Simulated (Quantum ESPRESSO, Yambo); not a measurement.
# Excitons of AgCl (Fm-3m) on ever denser meshes, part 2 of 4

Aim: follow the lowest exciton of AgCl (Fm-3m) as the mesh is refined.

Quantum ESPRESSO 7.5 and Yambo 5.3.0; PBE and many-body steps on it, plane waves. Known limits of the many-body steps: not at the basis limit; d shell near the gap, gap tends to lie low; no spin-orbit coupling; coarse k mesh; bindings not settled in the k mesh.

So far. Step 4 (Screening and self-energy, 4×4×4 mesh, 77 bands …): The gap on the mesh goes from 0.92 eV to 2.12 eV, a correction of +1.20 eV. Step 5 (Empty states on the mesh, 4×4×4 mesh, 23 bands): On this mesh the gap is 0.921 eV.

## 7. Excitons

Light makes an electron and a hole together. The Bethe-Salpeter equation adds their screened attraction and their exchange, in a window of bands around the gap.

This step: Bethe-Salpeter equation on PBE with a scissors shift, plane waves, norm-conserving pseudopotentials.

File bse3.in:

```
optics
bss
bse
em1s
dipoles
rim_cut
RandQpts= 1000000
RandGvec= 1 RL
Chimod= "HARTREE"
BSKmod= "SEX"
BSEmod= "resonant"
BSSmod= "d"
BSENGexx= 20 Ry
BSENGBlk= 4 Ry
% BSEQptR
 1 | 1 |
%
% BSEBands
 11 | 14 |
%
% BEnRange
 0 | 7 | eV
%
% BDmRange
 0.1 | 0.1 | eV
%
BEnSteps= 141
% BLongDir
 1 | 0 | 0 |
%
% BndsRnXs
 5 | 23 |
%
NGsBlkXs= 4 Ry
% LongDrXs
 1 | 1 | 1 |
%
% KfnQP_E
 1.407 | 1.0 | 1.0 |
%
WRbsWF
FFTGvecs= 33 Ry
```

Command:

```console
$ OMP_NUM_THREADS=1 mpirun -n 8 yambo -F bse3.in -J bse3 -C bse3 > bse3.log
```

What it wrote:

```text
 Yambo, version 5.3.0

 [02] CORE Variables Setup
 =========================

  [... cell, symmetries and grids as in the set-up ...]

  [02.05] Energies & Occupations
  ==============================

  [X] === General ===
  [X] Electronic Temperature                        :  0.000000  0.000000 [eV K]
  [X] Bosonic    Temperature                        :  0.000000  0.000000 [eV K]
  [X] Finite Temperature mode                       : no
  [X] El. density                                   :  0.59315E+24 [cm-3]
  [X] Fermi Level                                   :  7.682214 [eV]

  [X] === Gaps and Widths ===
  [X] Conduction Band Min                           :  0.921381 [eV]
  [X] Valence Band Max                              :  0.000000 [eV]
  [X] Filled Bands                                  :  13
  [X] Empty Bands                                   :  14  23
  [X] Direct Gap                                    :  3.124399 [eV]
  [X] Direct Gap localized at k                     :  1
  [X] Indirect Gap                                  :  0.921381 [eV]
  [X] Indirect Gap between kpts                     :  3  1
  [X] Last valence band width                       :  2.203018 [eV]
  [X] 1st conduction band width                     :  3.963147 [eV]

 [03] Transferred momenta grid and indexing
 ==========================================

 [BZ sampling] Q-grid is User defined and/or read from the database

 IBZ Q-points                                      :   8
 BZ  Q-points                                      :   64

 K/Q-points units:
 rlu = crystal or reduced units; cc = cartesian coordinates; iku = interal k-units

 Q [1]          [rlu]:  0.000000  0.000000  0.000000
 Q [2]          [rlu]: -0.30674E-16 -0.30674E-16  0.25000
 Q [3]          [rlu]:  0.61348E-16  0.61348E-16 -0.50000
 Q [4]          [rlu]:  0.86352E-17  0.25000      0.25000
 Q [5]          [rlu]:  0.16743E-16  0.25000      0.50000
 Q [6]          [rlu]:  0.61348E-16  0.25000     -0.25000
 Q [7]          [rlu]: -0.17270E-16 -0.50000     -0.50000
 Q [8]          [rlu]:  0.250000 -0.500000 -0.250000

  [03.01] X + BSE indexes
  =======================

   [03.01.01] Sigma indexes
   ========================

 [04] Coloumb potential Random Integration (RIM)
 ===============================================

  [04.01] RIM initialization
  ==========================

  * Diagonal components only detected *

  8 x (sBL volume)        :  0.104821 [a.u.]
  sBZ random points       :  1000000
  Points outside the sBZ  :   7987327
  RL volume               :  0.838566 [a.u.]
  Integrated volume       :  0.839896 [a.u.]

  [04.02] RIM integrals
  =====================

  Gamma point sphere radius             :  0.085526 [a.u.]
  Points outside the sphere             :   799513
  [Int_sBZ(q=0) 1/q^2]*(Vol_sBZ)^(-1/3) =:  7.764325
                                 should be <:  7.795600

  Summary of Coulomb integrals for non-metallic bands |Q|[au] RIM/Bare

  Q [1] 0.100000E-4 0.995988 * Q [2] 0.257233 1.066317
  Q [4] 0.297027 1.064767 * Q [6] 0.420059 1.027506
  Q [5] 0.492563 1.020475 * Q [3] 0.514466 1.018268
  Q [7] 0.594054 1.014976 * Q [8] 0.664172 1.011959

 [05] External/Internal QP corrections
 =====================================

 [QP_apply] Action to be applied: USER defined scissor

  [05.01]  QP corrections report
  ==============================

  [K+QP] === General ===
  [K+QP] Electronic Temperature                     :  0.000000  0.000000 [eV K]
  [K+QP] Bosonic    Temperature                     :  0.000000  0.000000 [eV K]
  [K+QP] Finite Temperature mode                    : no
  [K+QP] El. density                                :  0.59315E+24 [cm-3]
  [K+QP] Fermi Level                                :  0.000000 [eV]

  [K+QP] === Gaps and Widths ===
  [K+QP] Conduction Band Min                        :  2.328381 [eV]
  [K+QP] Valence Band Max                           :  0.000000 [eV]
  [K+QP] Filled Bands                               :  13
[...]

 [11] Game Over & Game summary
```

On 8 MPI ranks of Arm Neoverse V2, shared host.

This step gave:

- transitions in the window: 192
- direct gap of the transition levels: 4.531 eV
- lowest state: 4.016 eV
- first strong exciton (over a fiftieth of the strongest listed): 4.016 eV
- binding of the lowest state below the direct gap: 0.5153 eV
- Coulomb term of one mesh cell: 0.5850 eV

The binding is 0.88 times the screened Coulomb term of one mesh cell (0.58 eV), so it is not shown settled.

The lowest state lies at 4.016 eV, 0.515 eV under the direct gap.

Lines within 3 meV are set at the lowest of them, and the highest group, which the list may cut short, is left out. Lines of the exciton spectrum (strongest = 100):

```tsv
position (eV)	lines merged	strength, relative
4.016	3	67
4.375	2	0.0
4.509	3	100
4.585	3	0.0
4.590	3	0.0
4.623	3	0.0
4.645	2	0.0
4.990	2	0.0
```

The ε₂ has structure finer than the step of the table below, so its rows give means over 0.2 eV, whole bins alone (the curve runs from 0 to 7 eV). Peaks (eV: height): BSE 4.00: 8.87, 4.50: 13.1, 5.20: 4.55, 5.75: 15.4; no electron-hole interaction 4.55: 4.46, 5.10: 12.0, 5.70: 5.00, 6.35: 18.3.

Field along x; broadening 0.1 eV; transition window only. Limits: finite bands, cutoff and mesh; d shell near the gap, gap tends to lie low; no spin-orbit coupling; coarse k mesh; exciton not shown settled in the k mesh. The ε₂ by photon energy; means over each step:

```tsv
photon energy (eV)	BSE	no electron-hole interaction
0.2	0.0202	0.0148
0.4	0.0221	0.0160
0.6	0.0244	0.0173
0.8	0.0269	0.0188
1.0	0.0300	0.0205
1.2	0.0336	0.0225
1.4	0.0379	0.0248
1.6	0.0432	0.0275
1.8	0.0497	0.0307
2.0	0.0578	0.0344
2.2	0.0683	0.0389
2.4	0.0822	0.0445
2.6	0.101	0.0514
2.8	0.129	0.0602
3.0	0.170	0.0717
3.2	0.239	0.0872
3.4	0.373	0.109
3.6	0.701	0.142
3.8	2.08	0.197
4.0	7.13	0.305
4.2	3.75	0.596
4.4	7.28	2.12
4.6	7.90	3.34
4.8	2.05	2.26
5.0	1.74	8.03
5.2	3.78	6.13
5.4	2.74	1.90
5.6	6.96	2.93
5.8	11.8	3.73
6.0	3.43	2.68
6.2	1.10	9.22
6.4	0.627	14.3
6.6	0.745	3.79
6.8	0.752	1.24
```

## 8. Empty states on the mesh, 6×6×6 mesh, 23 bands

This step: Quantum ESPRESSO 7.5; DFT, PBE, plane waves, norm-conserving pseudopotentials.

File pw.in:

```
&control
  calculation = 'nscf'
  prefix = 'x'
  outdir = 'o'
  pseudo_dir = 'pseudo'
/
&system
  ibrav = 0
  nat = 2
  ntyp = 2
  ecutwfc = 74.0
  nbnd = 23
  force_symmorphic = .true.
/
&electrons
  conv_thr = 1e-9
  electron_maxstep = 80
  diago_full_acc = .true.
  diago_thr_init = 5e-6
/
ATOMIC_SPECIES
  Ag 107.87 Ag.upf
  Cl 35.45 Cl.upf
CELL_PARAMETERS angstrom
  0.0000000000 2.7985000000 2.7985000000
  2.7985000000 0.0000000000 2.7985000000
  2.7985000000 2.7985000000 -0.0000000000
ATOMIC_POSITIONS crystal
  Ag 0.0000000000 0.0000000000 0.0000000000
  Cl 0.5000000000 0.5000000000 0.5000000000
K_POINTS automatic
  6 6 6 0 0 0
```

Command:

```console
$ OMP_NUM_THREADS=1 mpirun -n 8 pw.x -nk 4 -in pw.in > pw.out
```

What it wrote:

```text
[banner, memory and clock lines left out]
Program PWSCF v.7.5 starts

     Atomic positions and unit cell read from directory:
     o/x.save/

     Message from routine setup:
     using ibrav=0 with symmetry is DISCOURAGED, use correct ibrav instead

     bravais-lattice index     =            0
     lattice parameter (alat)  =       7.4789  a.u.
     unit-cell volume          =     295.8030 (a.u.)^3
     number of atoms/cell      =            2
     number of atomic types    =            2
     number of electrons       =        26.00
[...]
5.4327   5.4327   5.6660   6.4509   6.4509   9.7152  16.5415  17.7136
    17.7136  19.4669  19.4669  20.2904  22.5896  24.0643  24.0644

          k = 0.2357 0.2357-0.2357 (  3173 PWs)   bands (ev):

   -81.9859 -45.5139 -45.5124 -45.5124  -6.9823   3.1493   3.9200   3.9200
     5.6012   5.6012   5.8692   7.3186   7.3186  11.3657  14.6620  16.0434
    16.0434  20.2784  20.2784  20.3368  24.6638  26.4521  26.9808

          k =-0.3536-0.3536 0.3536 (  3178 PWs)   bands (ev):

     [... further k-points ...]

     highest occupied, lowest unoccupied level (ev):     7.6822    8.6036

     XML data file, pseudopotentials, collected wavefunctions
```

Wall time 2.1 s (8 MPI ranks); peak memory 0.37 GiB.

Numbers from this step:

```
gap                                                           : 0.9214 eV
k of the valence top                                          : 0, 0, -0.5
k of the conduction bottom                                    : 0, 0, 0
least direct gap                                              : 3.124 eV
k points computed                                             : 16
lowest point of the top converged band, above the valence top : 13.44 eV
```

On this mesh the gap is 0.921 eV.

## 9. Conversion and set-up

This step: Yambo 5.3.0; conversion and set-up on PBE, plane waves, norm-conserving pseudopotentials.

Command:

```console
$ (cd o/x.save; p2y > p2y.log; mv SAVE ../..); yambo > setup.log
```

What it wrote:

```text
 Yambo, version 5.3.0

 [02] CORE Variables Setup
 =========================

  [02.01] Unit cells
  ==================

  Cell kind             :  FCC
  Atoms in the cell     :  Ag  Cl
  number of Ag atoms    :  1
  number of Cl atoms    :  1

  List of atomic masses
  Mass of Ag    :  107.8700
  Mass of Cl    :  35.45000

  List of atomic coordinates    : [cc]
  Ag1       :  0.000000  0.000000  0.000000  order 1
  Cl1       :  5.288399  5.288399  5.288399  order 2

  Alat factors          :  5.288399  5.288399  5.288399 [a.u.]
  Direct lattice volume :  295.8030 [a.u.]
[...]
Q [ 1]         [rlu]:  0.000000  0.000000  0.000000
 Q [ 2]         [rlu]:  0.75378E-17 -0.63400E-17  0.16667
 Q [ 3]         [rlu]:  0.15076E-16 -0.12680E-16  0.33333
[...]
Q [ 8]         [rlu]:  0.61348E-16  0.16667     -0.33333
 Q [ 9]         [rlu]: -0.10681E-16  0.16667     -0.16667
 Q [10]         [rlu]:  0.11514E-16  0.33333      0.33333
     [... 4 further rows ...]
 Q [15]         [rlu]:  0.166667  0.333333 -0.333333
 Q [16]         [rlu]:  0.166667 -0.500000 -0.333333

  [03.01] X indexes
  =================

   [03.01.01] Sigma indexes
   ========================

 [06] Game Over & Game summary
```

Hardware: 1 MPI rank.

## 10. k mesh (6×6×6)

This step: Bethe-Salpeter equation on PBE with a scissors shift, plane waves, norm-conserving pseudopotentials.

bse5.in is the same as bse3.in of step 7.

Command:

```console
$ OMP_NUM_THREADS=1 mpirun -n 8 yambo -F bse5.in -J bse5 -C bse5 > bse5.log
```

What it wrote:

```text
 Yambo, version 5.3.0

 [02] CORE Variables Setup
 =========================

  [... cell, symmetries and grids as in the set-up ...]

  [02.05] Energies & Occupations
  ==============================

  [X] === General ===
  [X] Electronic Temperature                        :  0.000000  0.000000 [eV K]
  [X] Bosonic    Temperature                        :  0.000000  0.000000 [eV K]
  [X] Finite Temperature mode                       : no
  [X] El. density                                   :  0.59315E+24 [cm-3]
  [X] Fermi Level                                   :  7.682214 [eV]

  [X] === Gaps and Widths ===
  [X] Conduction Band Min                           :  0.921382 [eV]
  [X] Valence Band Max                              :  0.000000 [eV]
  [X] Filled Bands                                  :  13
  [X] Empty Bands                                   :  14  23
  [X] Direct Gap                                    :  3.124400 [eV]
  [X] Direct Gap localized at k                     :  1
  [X] Indirect Gap                                  :  0.921382 [eV]
  [X] Indirect Gap between kpts                     :   4   1
  [X] Last valence band width                       :  2.203018 [eV]
  [X] 1st conduction band width                     :  3.887005 [eV]

 [03] Transferred momenta grid and indexing
 ==========================================

 [BZ sampling] Q-grid is User defined and/or read from the database

 IBZ Q-points                                      :  16
 BZ  Q-points                                      :  216

 K/Q-points units:
 rlu = crystal or reduced units; cc = cartesian coordinates; iku = interal k-units

 Q [ 1]         [rlu]:  0.000000  0.000000  0.000000
 Q [ 2]         [rlu]:  0.75378E-17 -0.63400E-17  0.16667
[...]

 [11] Game Over & Game summary
```

This step gave:

- transitions in the window: 648
- direct gap of the transition levels: 4.531 eV
- lowest state: 4.126 eV
- first strong exciton (over a fiftieth of the strongest listed): 4.126 eV
- binding of the lowest state below the direct gap: 0.4052 eV
- Coulomb term of one mesh cell: 0.4127 eV

The binding is 0.98 times the screened Coulomb term of one mesh cell (0.41 eV), so it is not shown settled.

The lowest state lies at 4.126 eV, 0.405 eV under the direct gap.

The ε₂ has structure finer than the step of the table below, so its rows give means over 0.2 eV, whole bins alone (the curve runs from 0 to 7 eV). Peaks (eV: height): BSE 4.15: 8.38, 4.70: 4.53, 5.05: 5.16, 5.55: 9.56; no electron-hole interaction 4.65: 5.14, 5.10: 3.73, 6.25: 8.67.

Field along x; broadening 0.1 eV; transition window only. Limits: finite bands, cutoff and mesh; d shell near the gap, gap tends to lie low; no spin-orbit coupling; exciton not shown settled in the k mesh. The ε₂ by photon energy; means over each step:

```tsv
photon energy (eV)	BSE	no electron-hole interaction
0.2	0.0173	0.0128
0.4	0.0189	0.0138
0.6	0.0207	0.0150
0.8	0.0228	0.0163
1.0	0.0253	0.0177
1.2	0.0282	0.0194
1.4	0.0317	0.0213
1.6	0.0359	0.0235
1.8	0.0410	0.0261
2.0	0.0474	0.0292
2.2	0.0555	0.0330
2.4	0.0660	0.0375
2.6	0.0802	0.0432
2.8	0.100	0.0503
3.0	0.129	0.0596
3.2	0.176	0.0720
3.4	0.258	0.0895
3.6	0.434	0.116
3.8	0.961	0.158
4.0	3.93	0.239
4.2	7.00	0.439
4.4	3.19	1.31
4.6	2.96	4.03
4.8	3.27	2.74
5.0	4.00	2.55
5.2	3.95	2.67
5.4	6.82	3.22
5.6	8.11	3.30
5.8	4.30	4.07
6.0	3.02	6.83
6.2	2.58	8.21
6.4	1.61	6.29
6.6	0.971	5.46
6.8	1.15	2.26
```

(Continued in part 3 of 4.)

[Paths, hosts, dates, memory and timing lines, banners, echoed tables and standing remarks are left out of the program output.]

[Logs are printed without paths, hosts, clocks, repeated set-up lines and the standing remarks that a program may print on its own settings, such as how far it seeks lower states.]

[Runs of the session that timed out or met a known fault of the program may be left out.]

[Hosts, paths, dates, database ids (printed as entryN), source tags and the programs' standing remarks are cut or masked in the printed files.]
